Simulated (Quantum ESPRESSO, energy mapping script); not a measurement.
# MnSe: energy mapping under PBE+U (6 eV), QE, GBRV

Aim: the exchange couplings of MnSe from the energies of a few collinear orders, and the ordering temperature that they give.

Calculated with Quantum ESPRESSO 7.5; PBE with U = 6 eV on Mn d, ortho-atomic projectors; plane waves, U on orthogonalised atomic orbitals unless named otherwise, collinear spin, no spin–orbit coupling.

### Step 1. Set-up

It takes space group P4/nmm (No. 129, tetragonal). The conventional cell has a = 3.613 Å, b = 3.613 Å, c = 6.246 Å, α = 90.00°, β = 90.00°, γ = 90.00°. Nearest to Mn lie 4 Se at 2.39 Å and 4 Mn at 2.55 Å. Se has 4 Mn at 2.39 Å nearest. Farther neighbours and most contacts between anions are not listed.

The cell comes from a database of computed structures, and need not be the one that the compound takes in experiment.

A Hubbard U penalises fractional filling of the shell. It raises the cost of virtual hops to the neighbours, so couplings that rest on such hops usually weaken. These runs use Quantum ESPRESSO.

### Step 2. Parallel start in cell A (4 atoms)

The parallel order is the zero of energy for this cell and mesh.

The potential files are GBRV's for PBE; pw.x takes the functional from them.

pw.in reads:

```
&control
  calculation = 'scf'
  prefix = 'pw'
  outdir = './tmp/'
  pseudo_dir = './pseudo/'
  verbosity = 'low'
/
&system
  ibrav = 0
  nat = 4
  ntyp = 2
  ecutwfc = 45
  ecutrho = 360
  nbnd = 38
  occupations = 'smearing'
  smearing = 'fd'
  degauss = 0.00367493
  nspin = 2
  starting_magnetization(1) = 0.3000
/
&electrons
  conv_thr = 1.0e-08
  electron_maxstep = 120
  mixing_beta = 0.3
  mixing_mode = 'plain'
/
ATOMIC_SPECIES
  Mn 54.9380 Mn.upf
  Se 78.9710 Se.upf
CELL_PARAMETERS angstrom
  3.61328900 0.00000000 0.00000000
  0.00000000 3.61328900 0.00000000
  0.00000000 0.00000000 6.24635600
ATOMIC_POSITIONS crystal
  Mn 0.00000000 0.00000000 0.00000000
  Mn 0.50000000 0.50000000 0.00000000
  Se 0.50000000 0.00000000 0.75031700
  Se 0.00000000 0.50000000 0.24968300
K_POINTS automatic
  8 8 5 0 0 0
HUBBARD {ortho-atomic}
U Mn-3d 6
```

The run is started by

```sh
$ OMP_NUM_THREADS=1 mpirun -n 8 pw.x -nk 8 -in pw.in > pw.out
```

Output:

```text
Program PWSCF v.7.5 starts
[...]
unit-cell volume          =     550.3370 (a.u.)^3
     number of atoms/cell      =            4
[...]
number of electrons       =        42.00
     number of Kohn-Sham states=           38
     kinetic-energy cutoff     =      45.0000  Ry
     charge density cutoff     =     360.0000  Ry
     scf convergence threshold =      1.0E-08
[...]
Exchange-correlation= SLA  PW   PBE  PBE
[...]
Hubbard projectors: ortho-atomic
     Hubbard parameters of DFT+U (Dudarev formulation) in eV:
[...]
atomic species   magnetization
[...]
16 Sym. Ops., with inversion, found ( 8 have fractional translation)
[...]
number of k points=    45  Fermi-Dirac smearing, width (Ry)=  0.0037
[...]
Number of occupied Hubbard levels =   10.0000
     Atomic wfc used for Hubbard projectors are orthogonalized
[...]
iteration #  1     ecut=    45.00 Ry     beta= 0.30
[...]
Number of occupied Hubbard levels =   10.1208
     total energy              =    -509.07892170 Ry
     estimated scf accuracy    <       0.80387218 Ry
     total magnetization       =     9.90 Bohr mag/cell
     absolute magnetization    =     9.93 Bohr mag/cell
     iteration #  2     ecut=    45.00 Ry     beta= 0.30
[...]
total energy              =    -509.21162423 Ry
     estimated scf accuracy    <       0.12848421 Ry
     total magnetization       =     9.53 Bohr mag/cell
     absolute magnetization    =     9.55 Bohr mag/cell
     iteration #  3     ecut=    45.00 Ry     beta= 0.30
[...]
total energy              =    -509.23291136 Ry
     estimated scf accuracy    <       0.02426536 Ry
     total magnetization       =     9.67 Bohr mag/cell
     absolute magnetization    =     9.70 Bohr mag/cell
     iteration #  4     ecut=    45.00 Ry     beta= 0.30
[...]
total energy              =    -509.23967074 Ry
     estimated scf accuracy    <       0.00648733 Ry
     total magnetization       =     9.63 Bohr mag/cell
     absolute magnetization    =     9.66 Bohr mag/cell
     iteration #  5     ecut=    45.00 Ry     beta= 0.30
[...]
total energy              =    -509.24051010 Ry
     estimated scf accuracy    <       0.00040845 Ry
     total magnetization       =     9.62 Bohr mag/cell
     absolute magnetization    =     9.66 Bohr mag/cell
     iteration #  6     ecut=    45.00 Ry     beta= 0.30
[...]
total energy              =    -509.24073005 Ry
     estimated scf accuracy    <       0.00017711 Ry
     total magnetization       =     9.60 Bohr mag/cell
     absolute magnetization    =     9.65 Bohr mag/cell
     iteration #  7     ecut=    45.00 Ry     beta= 0.30
[...]
total energy              =    -509.24075986 Ry
     estimated scf accuracy    <       0.00001695 Ry
     total magnetization       =     9.61 Bohr mag/cell
     absolute magnetization    =     9.66 Bohr mag/cell
     iteration #  8     ecut=    45.00 Ry     beta= 0.30
[...]
total energy              =    -509.24076671 Ry
     estimated scf accuracy    <       0.00000188 Ry
     total magnetization       =     9.60 Bohr mag/cell
     absolute magnetization    =     9.65 Bohr mag/cell
     iteration #  9     ecut=    45.00 Ry     beta= 0.30
[...]
total energy              =    -509.24076766 Ry
     estimated scf accuracy    <       0.00000073 Ry
     total magnetization       =     9.60 Bohr mag/cell
     absolute magnetization    =     9.65 Bohr mag/cell
     iteration # 10     ecut=    45.00 Ry     beta= 0.30
[...]
total energy              =    -509.24076796 Ry
     estimated scf accuracy    <       0.00000008 Ry
     total magnetization       =     9.60 Bohr mag/cell
     absolute magnetization    =     9.65 Bohr mag/cell
     iteration # 11     ecut=    45.00 Ry     beta= 0.30
[...]
Magnetic moment per site  (integrated on atomic sphere of radius R)
     atom   1 (R=0.272)  charge= 13.0772  magn=  4.1873
     atom   2 (R=0.272)  charge= 13.0772  magn=  4.1873
     atom   3 (R=0.272)  charge=  3.5630  magn=  0.0681
     atom   4 (R=0.272)  charge=  3.5630  magn=  0.0681
     End of self-consistent calculation
     =================== HUBBARD OCCUPATIONS ===================
     ------------------------ ATOM    1 ------------------------
     Tr[ns(  1)] (up, down, total) =   4.91639  0.43133  5.34772
     Atomic magnetic moment for atom   1 =   4.48506
     SPIN  1
     eigenvalues:
       0.980  0.980  0.981  0.988  0.988
     eigenvectors (columns):
      -0.000 -0.000  0.000 -0.000  1.000
      -0.228 -0.974 -0.000  0.000 -0.000
      -0.974  0.228 -0.000  0.000 -0.000
       0.000  0.000 -0.000  1.000  0.000
       0.000  0.000 -1.000 -0.000  0.000
     occupation matrix ns (before diag.):
       0.988 -0.000 -0.000  0.000  0.000
      -0.000  0.980 -0.000  0.000  0.000
[...]
SPIN  1
     eigenvalues:
[...]
eigenvectors (columns):
[...]
occupation matrix ns (before diag.):
[...]
SPIN  2
     eigenvalues:
[...]
eigenvectors (columns):
[...]
occupation matrix ns (before diag.):
       0.041 -0.000 -0.000  0.000  0.000
      -0.000  0.127 -0.000  0.000  0.000
      -0.000 -0.000  0.127  0.000  0.000
       0.000  0.000  0.000  0.089 -0.000
       0.000  0.000  0.000 -0.000  0.048
     Number of occupied Hubbard levels =   10.6954
 ------ SPIN UP ------------
          k = 0.0000 0.0000 0.0000 (  2817 PWs)   bands (ev):
   -73.5666 -73.4951 -42.4820 -42.4820 -42.2381 -42.2149 -42.2149 -42.1713
    -5.8514  -5.0527   0.1191   0.2697   0.2867   0.9023   0.9023   2.8103
     2.8103   2.8665   3.5528   4.3855   4.4629   6.7337   6.7337   8.2272
     9.6753   9.6753  10.9170  12.9803  14.6814  15.2027  15.3211  15.3211
    18.4096  19.4598  20.0971  21.9428  22.1597  22.1597
          k = 0.0000 0.0000 0.1157 (  2821 PWs)   bands (ev):
   -73.5666 -73.4951 -42.4820 -42.4820 -42.2381 -42.2149 -42.2149 -42.1714
    -5.8118  -5.0997   0.0919   0.2621   0.2867   0.8984   0.8984   2.8120
     2.8120   2.8684   3.5529   4.3855   4.6833   6.7825   6.7825   7.7144
     9.5609   9.5609  11.4419  13.0143  14.6547  15.1681  15.5453  15.5453
    17.5977  18.7508  21.3816  21.3816  21.4658  22.3543
          k = 0.0000 0.0000 0.2314 (  2802 PWs)   bands (ev):
   -73.5667 -73.4951 -42.4821 -42.4821 -42.2380 -42.2148 -42.2148 -42.1713
    -5.7324  -5.1916   0.0325   0.2722   0.2867   0.8920   0.8920   2.8148
[...]
16.9402  17.7349  20.4842  20.4842  22.4474  23.2175
          k = 0.0000 0.1250 0.0000 (  2827 PWs)   bands (ev):
[...]
18.4598  19.1424  20.4935  20.6141  21.5138  21.6454
          k = 0.0000 0.1250 0.1157 (  2816 PWs)   bands (ev):
[...]
17.9447  18.3696  20.3536  21.0208  21.4563  21.6270
          k = 0.0000 0.1250 0.2314 (  2800 PWs)   bands (ev):
[...]
16.8949  18.3532  19.8482  20.1787  21.7531  22.1216
          k = 0.0000 0.2500 0.0000 (  2823 PWs)   bands (ev):
[...]
17.8367  19.0639  19.4636  20.1868  20.3170  21.2652
          k = 0.0000 0.2500 0.1157 (  2809 PWs)   bands (ev):
[...]
17.6397  18.9001  18.9242  20.4880  20.8376  20.9824
          k = 0.0000 0.2500 0.2314 (  2803 PWs)   bands (ev):
[...]
17.6370  18.5920  19.2514  20.4304  20.9928  21.0795
          k = 0.0000 0.3750 0.0000 (  2812 PWs)   bands (ev):
[...]
17.2445  17.9626  19.9179  20.3043  21.4138  21.6150
[...]
k = 0.0000-0.5000 0.0000 (  2814 PWs)   bands (ev):
[...]
k = 0.0000-0.5000 0.1157 (  2808 PWs)   bands (ev):
[...]
k = 0.0000-0.5000 0.2314 (  2818 PWs)   bands (ev):
[...]
[... cut ...]
[...]
k = 0.0000-0.5000 0.1157 (  2808 PWs)   bands (ev):
[...]
k = 0.0000-0.5000 0.2314 (  2818 PWs)   bands (ev):
[...]
k = 0.1250-0.5000 0.0000 (  2810 PWs)   bands (ev):
[...]
k = 0.1250-0.5000 0.1157 (  2808 PWs)   bands (ev):
[...]
k = 0.1250-0.5000 0.2314 (  2796 PWs)   bands (ev):
[...]
k = 0.2500 0.3750 0.1157 (  2809 PWs)   bands (ev):
[...]
k = 0.2500 0.3750 0.2314 (  2804 PWs)   bands (ev):
[...]
k = 0.2500-0.5000 0.0000 (  2780 PWs)   bands (ev):
[...]
k = 0.2500-0.5000 0.1157 (  2808 PWs)   bands (ev):
[...]
k = 0.2500-0.5000 0.2314 (  2806 PWs)   bands (ev):
[...]
k = 0.3750 0.3750 0.0000 (  2802 PWs)   bands (ev):
[...]
k = 0.3750 0.3750 0.1157 (  2807 PWs)   bands (ev):
[...]
k = 0.3750 0.3750 0.2314 (  2812 PWs)   bands (ev):
[...]
k = 0.3750-0.5000 0.0000 (  2806 PWs)   bands (ev):
[...]
k = 0.3750-0.5000 0.1157 (  2804 PWs)   bands (ev):
[...]
20.2895  20.2895  22.4861  22.4861  22.8259  22.8259
          k = 0.3750-0.5000 0.2314 (  2806 PWs)   bands (ev):
[...]
18.7631  18.7631  22.6186  22.6186  24.2560  24.2560
          k =-0.5000-0.5000 0.0000 (  2804 PWs)   bands (ev):
[...]
21.3508  21.3508  21.8606  21.8606  22.1881  22.1881
          k =-0.5000-0.5000 0.1157 (  2808 PWs)   bands (ev):
[...]
14.0749  14.0749  14.9874  14.9874  16.0248  16.0248  18.3770  18.3770
    19.7482  19.7482  23.2862  23.2862  23.6588  23.6588
          k =-0.5000-0.5000 0.2314 (  2820 PWs)   bands (ev):
   -68.6093 -68.6093 -37.7512 -37.7512 -37.4144 -37.4144 -37.3672 -37.3672
    -3.9969  -3.9969   3.8847   3.8847   5.2036   5.2036   5.8222   5.8222
     8.9480   8.9480  10.2957  10.2957  11.9496  11.9496  12.5774  12.5774
    14.3448  14.3448  15.5675  15.5675  16.5483  16.5483  16.9119  16.9119
    18.0950  18.0950  24.7044  24.7044  25.2519  25.2521
     the Fermi energy is     9.2367 ev
!    total energy              =    -509.24076806 Ry
     estimated scf accuracy    <          3.9E-09 Ry
     smearing contrib. (-TS)   =      -0.00054803 Ry
     internal energy E=F+TS    =    -509.24022004 Ry
     The total energy is F=E-TS. E is the sum of the following terms:
     one-electron contribution =    -446.51587642 Ry
     hartree contribution      =     236.59756789 Ry
     xc contribution           =    -113.53495910 Ry
     ewald contribution        =    -185.99392370 Ry
     Hubbard energy            =       0.20697130 Ry
     total magnetization       =     9.60 Bohr mag/cell
     absolute magnetization    =     9.65 Bohr mag/cell
     convergence has been achieved in  11 iterations
=------------------------------------------------------------------------------=
   JOB DONE.
=------------------------------------------------------------------------------=
```

It took 27 s on 8 MPI ranks of Arm Neoverse V2, shared host; peak memory 1.2 GiB.

Spin moment in the sphere by atom:

```tsv
atom	spin moment in the sphere (μB)
Mn1	4.19
Mn2	4.19
Se3	0.07
Se4	0.07
```

The run ends ferromagnetic.

### Step 3. Run 2 (compensated +−; cell A, 4 atoms)

This order reverses 4 of the 4 neighbours at 2.56 Å, 0 of the 4 neighbours at 3.61 Å and 0 of the 4 neighbours at 5.11 Å, counted for an average magnetic atom.

Edit pw.in of step 2 so:

```diff
@@ -10,6 +10,6 @@
   nat = 4
-  ntyp = 2
+  ntyp = 3
   ecutwfc = 45
   ecutrho = 360
-  nbnd = 38
+  nbnd = 33
   occupations = 'smearing'
@@ -19,2 +19,3 @@
   starting_magnetization(1) = 0.3000
+  starting_magnetization(2) = -0.3000
 /
@@ -27,3 +28,4 @@
 ATOMIC_SPECIES
-  Mn 54.9380 Mn.upf
+  Mn1 54.9380 Mn.upf
+  Mn2 54.9380 Mn.upf
   Se 78.9710 Se.upf
@@ -34,4 +36,4 @@
 ATOMIC_POSITIONS crystal
-  Mn 0.00000000 0.00000000 0.00000000
-  Mn 0.50000000 0.50000000 0.00000000
+  Mn1 0.00000000 0.00000000 0.00000000
+  Mn2 0.50000000 0.50000000 0.00000000
   Se 0.50000000 0.00000000 0.75031700
@@ -41,2 +43,3 @@
 HUBBARD {ortho-atomic}
-U Mn-3d 6
+U Mn1-3d 6
+U Mn2-3d 6
```

Output:

```text
[banner, memory and clock lines left out]
Program PWSCF v.7.5 starts
[...]
unit-cell volume          =     550.3370 (a.u.)^3
     number of atoms/cell      =            4
[...]
number of electrons       =        42.00
     number of Kohn-Sham states=           33
     kinetic-energy cutoff     =      45.0000  Ry
     charge density cutoff     =     360.0000  Ry
     scf convergence threshold =      1.0E-08
[...]
Exchange-correlation= SLA  PW   PBE  PBE
[...]
Hubbard projectors: ortho-atomic
     Hubbard parameters of DFT+U (Dudarev formulation) in eV:
[...]
atomic species   magnetization
[...]
8 Sym. Ops. (no inversion) found
[...]
number of k points=    45  Fermi-Dirac smearing, width (Ry)=  0.0037
[...]
Number of occupied Hubbard levels =   10.0000
     Atomic wfc used for Hubbard projectors are orthogonalized
[...]
iteration #  1     ecut=    45.00 Ry     beta= 0.30
[...]
Number of occupied Hubbard levels =   10.1436
     total energy              =    -509.15008209 Ry
     estimated scf accuracy    <       0.90224303 Ry
     total magnetization       =     0.00 Bohr mag/cell
     absolute magnetization    =     8.84 Bohr mag/cell
     iteration #  2     ecut=    45.00 Ry     beta= 0.30
[...]
total energy              =    -509.29886484 Ry
     estimated scf accuracy    <       0.15579358 Ry
     total magnetization       =    -0.00 Bohr mag/cell
     absolute magnetization    =     8.84 Bohr mag/cell
     iteration #  3     ecut=    45.00 Ry     beta= 0.30
[...]
total energy              =    -509.32572232 Ry
     estimated scf accuracy    <       0.02484803 Ry
     total magnetization       =    -0.00 Bohr mag/cell
     absolute magnetization    =     8.95 Bohr mag/cell
[...]
total energy              =    -509.33432288 Ry
[...]
iteration # 10     ecut=    45.00 Ry     beta= 0.30
[...]
total energy              =    -509.33432312 Ry
     estimated scf accuracy    <       0.00000017 Ry
     total magnetization       =    -0.00 Bohr mag/cell
     absolute magnetization    =     9.01 Bohr mag/cell
     iteration # 11     ecut=    45.00 Ry     beta= 0.30
[...]
Magnetic moment per site  (integrated on atomic sphere of radius R)
     atom   1 (R=0.272)  charge= 13.0787  magn=  4.0397
     atom   2 (R=0.272)  charge= 13.0784  magn= -4.0396
     atom   3 (R=0.272)  charge=  3.5567  magn=  0.0000
[...]
SPIN  2
     eigenvalues:
[...]
eigenvectors (columns):
[...]
occupation matrix ns (before diag.):
[...]
------------------------ ATOM    2 ------------------------
     Tr[ns(  2)] (up, down, total) =   0.53517  4.87022  5.40539
     Atomic magnetic moment for atom   2 =  -4.33505
     SPIN  1
     eigenvalues:
[...]
eigenvectors (columns):
[...]
occupation matrix ns (before diag.):
[...]
SPIN  2
     eigenvalues:
[...]
eigenvectors (columns):
[...]
occupation matrix ns (before diag.):
[...]
0.000  0.000  0.000  0.982 -0.000
       0.000  0.000  0.000 -0.000  0.960
     Number of occupied Hubbard levels =   10.8108
 ------ SPIN UP ------------
          k = 0.0000 0.0000 0.0000 (  2817 PWs)   bands (ev):
   -73.4454 -68.7003 -42.2350 -42.2350 -42.1694 -37.6082 -37.6082 -37.4898
    -5.6642  -4.7186   1.2754   1.4798   1.7886   1.7886   2.1736   4.2489
     6.3942   6.3942   7.8031   8.3820   8.3820  10.6765  10.7796  11.8911
[...]
18.9264
          k = 0.0000 0.0000 0.1157 (  2821 PWs)   bands (ev):
[...]
18.3430
          k = 0.0000 0.0000 0.2314 (  2802 PWs)   bands (ev):
[...]
17.6443
[...]
k = 0.0000-0.5000 0.0000 (  2814 PWs)   bands (ev):
[...]
k = 0.0000-0.5000 0.1157 (  2808 PWs)   bands (ev):
[...]
k = 0.0000-0.5000 0.2314 (  2818 PWs)   bands (ev):
[...]
[... cut ...]
[...]
k = 0.3750 0.3750 0.1157 (  2807 PWs)   bands (ev):
[...]
k = 0.3750 0.3750 0.2314 (  2812 PWs)   bands (ev):
[...]
k = 0.3750-0.5000 0.1157 (  2804 PWs)   bands (ev):
[...]
k = 0.3750-0.5000 0.2314 (  2806 PWs)   bands (ev):
[...]
k =-0.5000-0.5000 0.0000 (  2804 PWs)   bands (ev):
[...]
k =-0.5000-0.5000 0.1157 (  2808 PWs)   bands (ev):
[...]
18.9706
          k =-0.5000-0.5000 0.2314 (  2820 PWs)   bands (ev):
[...]
5.0332   5.2906   5.4573   5.6888   5.6888  10.3754  10.3754  11.7127
    12.0235  12.7081  14.9583  14.9583  15.9124  15.9441  16.4384  16.4384
    17.2096
     the Fermi energy is     9.2544 ev
!    total energy              =    -509.33432321 Ry
     estimated scf accuracy    <          6.0E-09 Ry
     smearing contrib. (-TS)   =      -0.00000000 Ry
     internal energy E=F+TS    =    -509.33432321 Ry
     The total energy is F=E-TS. E is the sum of the following terms:
     one-electron contribution =    -446.84349775 Ry
     hartree contribution      =     236.67357319 Ry
     xc contribution           =    -113.43523257 Ry
     ewald contribution        =    -185.99392370 Ry
     Hubbard energy            =       0.26475762 Ry
     total magnetization       =    -0.00 Bohr mag/cell
     absolute magnetization    =     9.01 Bohr mag/cell
     convergence has been achieved in  11 iterations
```

Wall time 24 s (8 MPI ranks); peak memory 1.2 GiB; 3.2 min of CPU time.

Spin moment in the sphere by atom:

```tsv
atom	spin moment in the sphere (μB)
Mn1	4.04
Mn2	-4.04
Se3	0.00
Se4	0.00
```

The run ends antiferromagnetic, 638.30 meV a magnetic atom below the parallel order of its cell.

### Step 4. Run 3 (parallel; cell B, 8 atoms)

The parallel order again, as the reference for this cell.

pw.in reads:

```
&control
  calculation = 'scf'
  prefix = 'pw'
  outdir = './tmp/'
  pseudo_dir = './pseudo/'
  verbosity = 'low'
/
&system
  ibrav = 0
  nat = 8
  ntyp = 2
  ecutwfc = 45
  ecutrho = 360
  nbnd = 71
  occupations = 'smearing'
  smearing = 'fd'
  degauss = 0.00367493
  nspin = 2
  starting_magnetization(1) = 0.3000
/
&electrons
  conv_thr = 2.0e-08
  electron_maxstep = 120
  mixing_beta = 0.3
  mixing_mode = 'plain'
/
ATOMIC_SPECIES
  Mn 54.9380 Mn.upf
  Se 78.9710 Se.upf
CELL_PARAMETERS angstrom
  -3.61328900 0.00000000 0.00000000
  0.00000000 3.61328900 6.24635600
  0.00000000 3.61328900 -6.24635600
ATOMIC_POSITIONS crystal
  Mn 0.00000000 0.00000000 0.00000000
  Mn 0.00000000 0.50000000 0.50000000
  Mn 0.50000000 0.25000000 0.25000000
  Mn 0.50000000 0.75000000 0.75000000
  Se 0.50000000 0.37515850 0.62484150
  Se 0.50000000 0.87515850 0.12484150
  Se 0.00000000 0.37484150 0.12515850
  Se 0.00000000 0.87484150 0.62515850
K_POINTS automatic
  8 5 5 0 0 0
HUBBARD {ortho-atomic}
U Mn-3d 6
```

Output:

```text
[banner, memory and clock lines left out]
Program PWSCF v.7.5 starts
[...]
unit-cell volume          =    1100.6740 (a.u.)^3
     number of atoms/cell      =            8
[...]
number of electrons       =        84.00
     number of Kohn-Sham states=           71
     kinetic-energy cutoff     =      45.0000  Ry
     charge density cutoff     =     360.0000  Ry
[...]
The total energy is F=E-TS. E is the sum of the following terms:
     one-electron contribution =    -892.98858920 Ry
     hartree contribution      =     473.16462177 Ry
     xc contribution           =    -227.07816841 Ry
     ewald contribution        =    -371.98784740 Ry
     Hubbard energy            =       0.41020394 Ry
     total magnetization       =    19.27 Bohr mag/cell
     absolute magnetization    =    19.37 Bohr mag/cell
     convergence has been achieved in  12 iterations
[key lines of the parts left out:]
!    total energy              =   -1018.48094541 Ry
the Fermi energy is     9.2376 ev
```

Elapsed: 2.1 min, on 8 MPI ranks; peak memory 2.3 GiB; 17 min of CPU time.

The run ends ferromagnetic. For each magnetic atom its energy differs from the parallel run of the first cell by 2.13 meV, an error that one common reference would have brought in.

[end of part 1 of 2]

[Logs and program files are shortened in this print: banners, set-up blocks, solver, clock and traceback lines can be left out without a mark of their own.]

[Logs are printed without paths, hosts, clocks, repeated set-up lines and the standing remarks that a program may print on its own settings, such as how far it seeks lower states.]

[Hosts, paths, dates, database ids (printed as entryN), source tags and the programs' standing remarks are cut or masked in the printed files.]

[Where a cell is said to come from a database of computed structures, the database is the Materials Project.]
